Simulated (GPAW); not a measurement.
# Optical response of HfC, part 2 of 2

Aim: the dielectric function of HfC, and the optical constants that follow from it. The cell comes from an older database entry, whose edges can differ from later determinations, mostly by under a per cent.

GPAW 26.7.0; DFT, LDA, plane-wave PAW (GPAW data sets), scalar-relativistic, RPA, optical limit.

So far. Step 2 (Ground state): There are states at the Fermi level within the smearing, so the occupations stay smeared and the carriers get a Drude term.

The database entry behind the starting cell differs from later determinations by our own check (about 0.2 % long), so it need not match the best structure at ambient conditions.

## Step 4: Dielectric function, RPA

Transitions between filled and empty bands, summed over the zone, give the optical response, so mesh, band count and broadening shape it.

The induced potential is part of this response.

This step: DFT, LDA, plane-wave PAW (GPAW data sets), scalar-relativistic, RPA, optical limit (GPAW 26.7.0).

File df.py:

```python
from gpaw.response.df import DielectricFunction

df = DielectricFunction('full.gpw', frequencies={'type': 'nonlinear', 'domega0': 0.03, 'omega2': 8},
                        ecut=50,
                        eta=0.15,
                        nbands=29,
                        rate=0.05,
                        txt='df.txt')
for direction in ['x']:
    df.get_dielectric_function(xc='RPA', direction=direction, filename=f'df_{direction}.csv')
```

Command:

```bash
$ OMP_NUM_THREADS=1 python df.py
```

Numbers of over 12 decimals in the logs are rounded to 6 here.

What it wrote:

```text
Using integrator: PointIntegrator
NonLinearFrequencyDescriptor(from 0.000 to 104.051 eV, 544 points)
Nonperiodic BCs:  [False False False]
Using integrator: PointIntegrator
NonLinearFrequencyDescriptor(from 0.000 to 104.051 eV, 544 points)
Nonperiodic BCs:  [False False False]
Using integrator: PointIntegrator

Calculating chi0 body with:
    Ground state adapter containing:
    Number of spins: 1
    Number of kpoints: 2197
    Number of irreducible kpoints: 84
    Number of completely occupied states: 5
    Number of partially occupied states: 9

    Linear response parametrization:
    q_c: [0.0, 0.0, 0.0]
    Number of frequency points: 544
    Planewave cutoff: 50.0
    Number of bands: 29
    Number of planewaves: 15
    Broadening (eta): 0.15

Integrating chi0 body.

Symmetries of q_c:
    Direct symmetries (Uq -> q): 48
    Indirect symmetries (TUq -> q): 0
In total 48 allowed symmetries.

84 groups of equivalent kpoints. 96.176604% reduction.

Integral kind: spectral function

Calculating chi0 optical extensions with:
    Ground state adapter containing:
    Number of spins: 1
    Number of kpoints: 2197
    Number of irreducible kpoints: 84
    Number of completely occupied states: 5
    Number of partially occupied states: 9

    Linear response parametrization:
    Number of frequency points: 544
    Planewave cutoff: 50.0
    Number of bands: 29
    Number of planewaves: 15
    Broadening (eta): 0.15
Integrating chi0 head and wings.

Symmetries of q_c:
    Direct symmetries (Uq -> q): 48
    Indirect symmetries (TUq -> q): 0
In total 48 allowed symmetries.

84 groups of equivalent kpoints. 96.176604% reduction.

Integral kind: spectral function wings

Calculating drude chi0 with:
    Number of frequency points:544
    Plasma frequency decay rate: 0.05 eV

    Ground state adapter containing:
    Number of spins: 1
    Number of kpoints: 2197
    Number of irreducible kpoints: 84
    Number of completely occupied states: 5
    Number of partially occupied states: 9

Symmetries of q_c:
    Direct symmetries (Uq -> q): 48
    Indirect symmetries (TUq -> q): 0
In total 48 allowed symmetries.

84 groups of equivalent kpoints. 96.176604% reduction.

Integral kind: intraband
Plasma frequency:
[[2.2+0.j 0. -0.j 0. +0.j]
 [0. -0.j 2.2+0.j 0. +0.j]
 [0. +0.j 0. +0.j 2.2+0.j]]
```

The job ended after 7.8 s (1 thread of Arm Neoverse V2, shared host; peak memory 0.22 GiB).

Some rows of df_x.csv (energy; Re and Im without local fields; Re and Im with them):

```text
0.000000, 2015.242120, 0.000000, 2014.860506, 0.000000
0.429336, 21.495364, 73.806461, 21.250679, 73.465491
0.878195, -5.019081, 24.822119, -5.040756, 24.722118
1.347938, 8.129881, 20.473815, 8.121001, 20.379138
1.840057, 2.528372, 12.299951, 2.486948, 12.279178
2.356191, 5.466997, 11.085653, 5.387394, 11.038124
2.898142, 3.150013, 11.199618, 3.122639, 11.181860
3.467895, 2.567446, 8.381074, 2.456471, 8.377308
4.067647, 4.592947, 7.300184, 4.547833, 7.271524
4.699832, 2.342352, 8.851743, 2.320900, 8.776350
5.367152, 3.389912, 6.733218, 3.358311, 6.677004
6.072622, 0.874445, 7.325501, 0.853875, 7.313824
6.819608, 2.121888, 6.774413, 2.116158, 6.772929
7.611886, -0.019936, 5.849312, -0.014217, 5.876579
8.453705, 0.800508, 6.126118, 0.819917, 6.205138
9.349861, -0.835304, 5.478893, -0.921960, 5.607771
10.305790, -0.769456, 5.013007, -0.981505, 5.073880
11.327680, -2.283866, 4.975881, -2.486705, 4.893606
12.422601, -1.956431, 2.448080, -2.078499, 2.331948
13.598673, -1.084759, 1.374652, -1.158130, 1.265990
```

The Im ε, E ∥ x has structure finer than the step of the table below, so its rows give means over 0.5 eV, whole bins alone (the curve runs from 0.305 to 14.0 eV). Peaks (eV: height): 0.43: 73.5.

Sum at mesh points, not converged in k. Table of Im ε, E ∥ x by photon energy; means over each step:

photon energy (eV), Im ε, E ∥ x and a bar:
```
      1.0       20.7 ##############################
      1.5       18.6 ###########################
      2.0       11.6 ################
      2.5       10.8 ###############
      3.0       10.3 ##############
      3.5        8.3 ###########
      4.0        7.3 #########
      4.5        8.7 ############
      5.0        7.2 #########
      5.5        7.4 ##########
      6.0        7.4 #########
      6.5        6.3 ########
      7.0        7.2 #########
      7.5        6.6 ########
      8.0        5.8 #######
      8.5        6.2 ########
      9.0        6.1 #######
      9.5        5.4 ######
     10.0        4.9 ######
     10.5        4.5 #####
     11.0        5.2 ######
     11.5        4.4 #####
     12.0        2.6 ##
     12.5        2.1 #
     13.0        1.6 
     13.5        1.3
```

Values under 1 per cm are given as 1; sum at mesh points, not converged in k. The absorption coefficient, E ∥ x by photon energy:

```csv
photon energy (eV),"absorption coefficient, E ∥ x (1/cm)"
0.492,2.8e5
1.010,2.9e5
1.486,4.5e5
1.985,4.5e5
2.508,4.9e5
3.018,6.0e5
3.510,6.1e5
3.980,5.7e5
4.516,7.9e5
4.981,7.7e5
5.515,9.2e5
6.021,1.1e6
6.494,1.0e6
6.985,1.2e6
7.496,1.4e6
8.026,1.4e6
8.516,1.5e6
9.023,1.7e6
9.483,1.7e6
10.026,1.8e6
10.519,1.8e6
11.029,2.0e6
11.479,2.3e6
12.023,2.2e6
12.504,2.1e6
13.000,1.9e6
13.512,1.7e6
```

The Im ε, E ∥ x has structure finer than the step of the table below, so its rows give means over 0.25 eV, whole bins alone (the curve runs from 0.305 to 14.0 eV). Peaks (eV: height): without local fields 0.429: 73.8; with local fields 0.429: 73.5.

Sum at mesh points, not converged in k. Table of Im ε, E ∥ x by photon energy; means over each step:

```
photon energy (eV)  without local fields  with local fields
              0.50                  66.7               66.4
              0.75                  35.0               34.8
              1.00                  18.3               18.2
              1.25                  18.4               18.3
              1.50                  19.9               19.8
              1.75                  14.0               14.0
              2.00                  11.9               11.9
              2.25                  10.2               10.1
              2.50                  11.0               10.9
              2.75                  11.1               11.0
              3.00                  10.3               10.3
              3.25                  9.13               9.13
              3.50                  8.31               8.29
              3.75                  7.32               7.26
              4.00                  7.14               7.10
              4.25                  8.68               8.65
              4.50                  8.67               8.60
              4.75                  8.31               8.25
              5.00                  6.91               6.89
              5.25                  6.84               6.80
              5.50                  7.71               7.66
              5.75                  7.91               7.89
              6.00                  7.63               7.62
              6.25                  6.22               6.19
              6.50                  6.39               6.38
              6.75                  6.74               6.74
              7.00                  7.38               7.38
              7.25                  7.27               7.27
              7.50                  6.56               6.58
              7.75                  5.86               5.89
              8.00                  5.84               5.88
              8.25                  5.64               5.70
              8.50                  6.16               6.25
              8.75                  6.31               6.43
              9.00                  6.02               6.16
              9.25                  5.51               5.65
              9.50                  5.08               5.22
              9.75                  5.24               5.39
             10.00                  4.62               4.72
             10.25                  4.76               4.83
             10.50                  4.33               4.37
             10.75                  4.34               4.34
             11.00                  5.34               5.31
             11.25                  5.27               5.21
             11.50                  4.63               4.55
             11.75                  3.53               3.42
             12.00                  2.66               2.54
             12.25                  2.26               2.16
             12.50                  2.31               2.19
             12.75                  1.89               1.78
             13.00                  1.67               1.58
             13.25                  1.55               1.44
             13.50                  1.39               1.28
             13.75                  1.44               1.31
```

The loss function −Im 1/ε at q → 0, E ∥ x has structure finer than the step of the table below, so its rows give means over 0.5 eV, whole bins alone (the curve runs from 0.305 to 14.0 eV). Peaks (eV: height): 10.66: 0.242.

Sum at mesh points, not converged in k. Table of loss function −Im 1/ε at q → 0, E ∥ x by energy loss; means over each step:

energy loss (eV), loss function −Im 1/ε at q → 0, E ∥ x and a bar from the least value:
```
      1.0      0.048 
      1.5      0.052 
      2.0      0.081 ###
      2.5      0.078 ###
      3.0      0.090 ####
      3.5      0.110 #####
      4.0      0.105 #####
      4.5      0.102 #####
      5.0      0.128 #######
      5.5      0.117 ######
      6.0      0.132 #######
      6.5      0.145 #########
      7.0      0.132 #######
      7.5      0.153 #########
      8.0      0.170 ###########
      8.5      0.160 ##########
      9.0      0.163 ##########
      9.5      0.183 ############
     10.0      0.196 #############
     10.5      0.212 ##############
     11.0      0.187 ############
     11.5      0.158 ##########
     12.0      0.180 ############
     12.5      0.236 ################
     13.0      0.287 #####################
     13.5      0.390 ##############################
```

The reflectivity at normal incidence, E ∥ x has structure finer than the step of the table below, so its rows give means over 0.25 eV, whole bins alone (the curve runs from 0.305 to 14.0 eV). Peaks (eV: height): 0.556: 70.4, 1.451: 52.2, 7.438: 36.4, 9.888: 38.8, 10.448: 38.8, 12.023: 56.7, 12.668: 52.8.

Sum at mesh points, not converged in k. The reflectivity at normal incidence, E ∥ x by photon energy; means over each step:

| photon energy (eV) | reflectivity at normal incidence, E ∥ x (%) |
| --- | --- |
| 0.50 | 69.8 |
| 0.75 | 65.4 |
| 1.00 | 51.9 |
| 1.25 | 47.4 |
| 1.50 | 51.3 |
| 1.75 | 46.0 |
| 2.00 | 41.3 |
| 2.25 | 36.9 |
| 2.50 | 38.3 |
| 2.75 | 38.7 |
| 3.00 | 38.5 |
| 3.25 | 36.0 |
| 3.50 | 34.2 |
| 3.75 | 31.2 |
| 4.00 | 29.9 |
| 4.25 | 33.7 |
| 4.50 | 34.6 |
| 4.75 | 35.0 |
| 5.00 | 30.8 |
| 5.25 | 30.1 |
| 5.50 | 32.0 |
| 5.75 | 33.7 |
| 6.00 | 34.8 |
| 6.25 | 30.9 |
| 6.50 | 29.6 |
| 6.75 | 30.7 |
| 7.00 | 33.3 |
| 7.25 | 34.7 |
| 7.50 | 35.4 |
| 7.75 | 31.9 |
| 8.00 | 32.2 |
| 8.25 | 30.5 |
| 8.50 | 32.2 |
| 8.75 | 34.9 |
| 9.00 | 36.5 |
| 9.25 | 36.4 |
| 9.50 | 35.7 |
| 9.75 | 36.3 |
| 10.00 | 37.1 |
| 10.25 | 35.2 |
| 10.50 | 37.3 |
| 10.75 | 32.1 |
| 11.00 | 36.2 |
| 11.25 | 43.3 |
| 11.50 | 47.5 |
| 11.75 | 53.7 |
| 12.00 | 55.6 |
| 12.25 | 50.8 |
| 12.50 | 50.1 |
| 12.75 | 52.1 |
| 13.00 | 50.4 |
| 13.25 | 49.1 |
| 13.50 | 46.7 |
| 13.75 | 40.9 |

From ε follow the optical constants at some laser and lamp lines:

```
wavelength (nm)     n      k  R (%)    1/α
           1064  3.56  2.373   46.1  36 nm
            633  2.81  2.230   42.3  23 nm
            532  2.95  1.803   37.4  23 nm
            365  2.42  1.814   35.4  16 nm
            308  2.52  1.414   29.9  17 nm
            248  2.20  1.520   29.9  13 nm
            193  2.07  1.489   28.9  10 nm
```

A polished face would reflect 38 % of daylight and look grey (CIE x = 0.318, y = 0.325 under D65).

## Step 5: Summary of results

At this level (LDA, RPA) HfC is a metal. The mesh is too coarse to trust the carriers' weight, the reflectivity or the colour to better than tens of per cent. A polished face would reflect 38 % of daylight and look grey (CIE x = 0.318, y = 0.325 under D65). The carriers' damping of 0.05 eV is typed, not computed; it shapes the response at the lowest energies. Spin-orbit coupling is left out although heavy atoms are present. In this version of GPAW the matrix elements of the optical limit are incomplete, which can lower ε − 1 by up to a tenth where first-row anions or d states rule, and shift it by more in d metals. GPAW's carrier term has the form −ωp²/(ω + i·rate)², which damps like twice the rate and fails at low energy, so the curves leave the lowest energies out. The sum runs over mesh points 0.18 Å⁻¹ apart with no interpolation, so peaks are partly noise of the mesh, and the Drude plasma energy, a sum over the Fermi surface, isn't converged.

[Machine, clock and banner lines and Python warnings are left out of the logs.]

[Logs are printed without paths, hosts, clocks, repeated set-up lines and the standing remarks that a program may print on its own settings, such as how far it seeks lower states.]

[Hosts, paths, dates, database ids (printed as entryN), source tags and the programs' standing remarks are cut or masked in the printed files.]
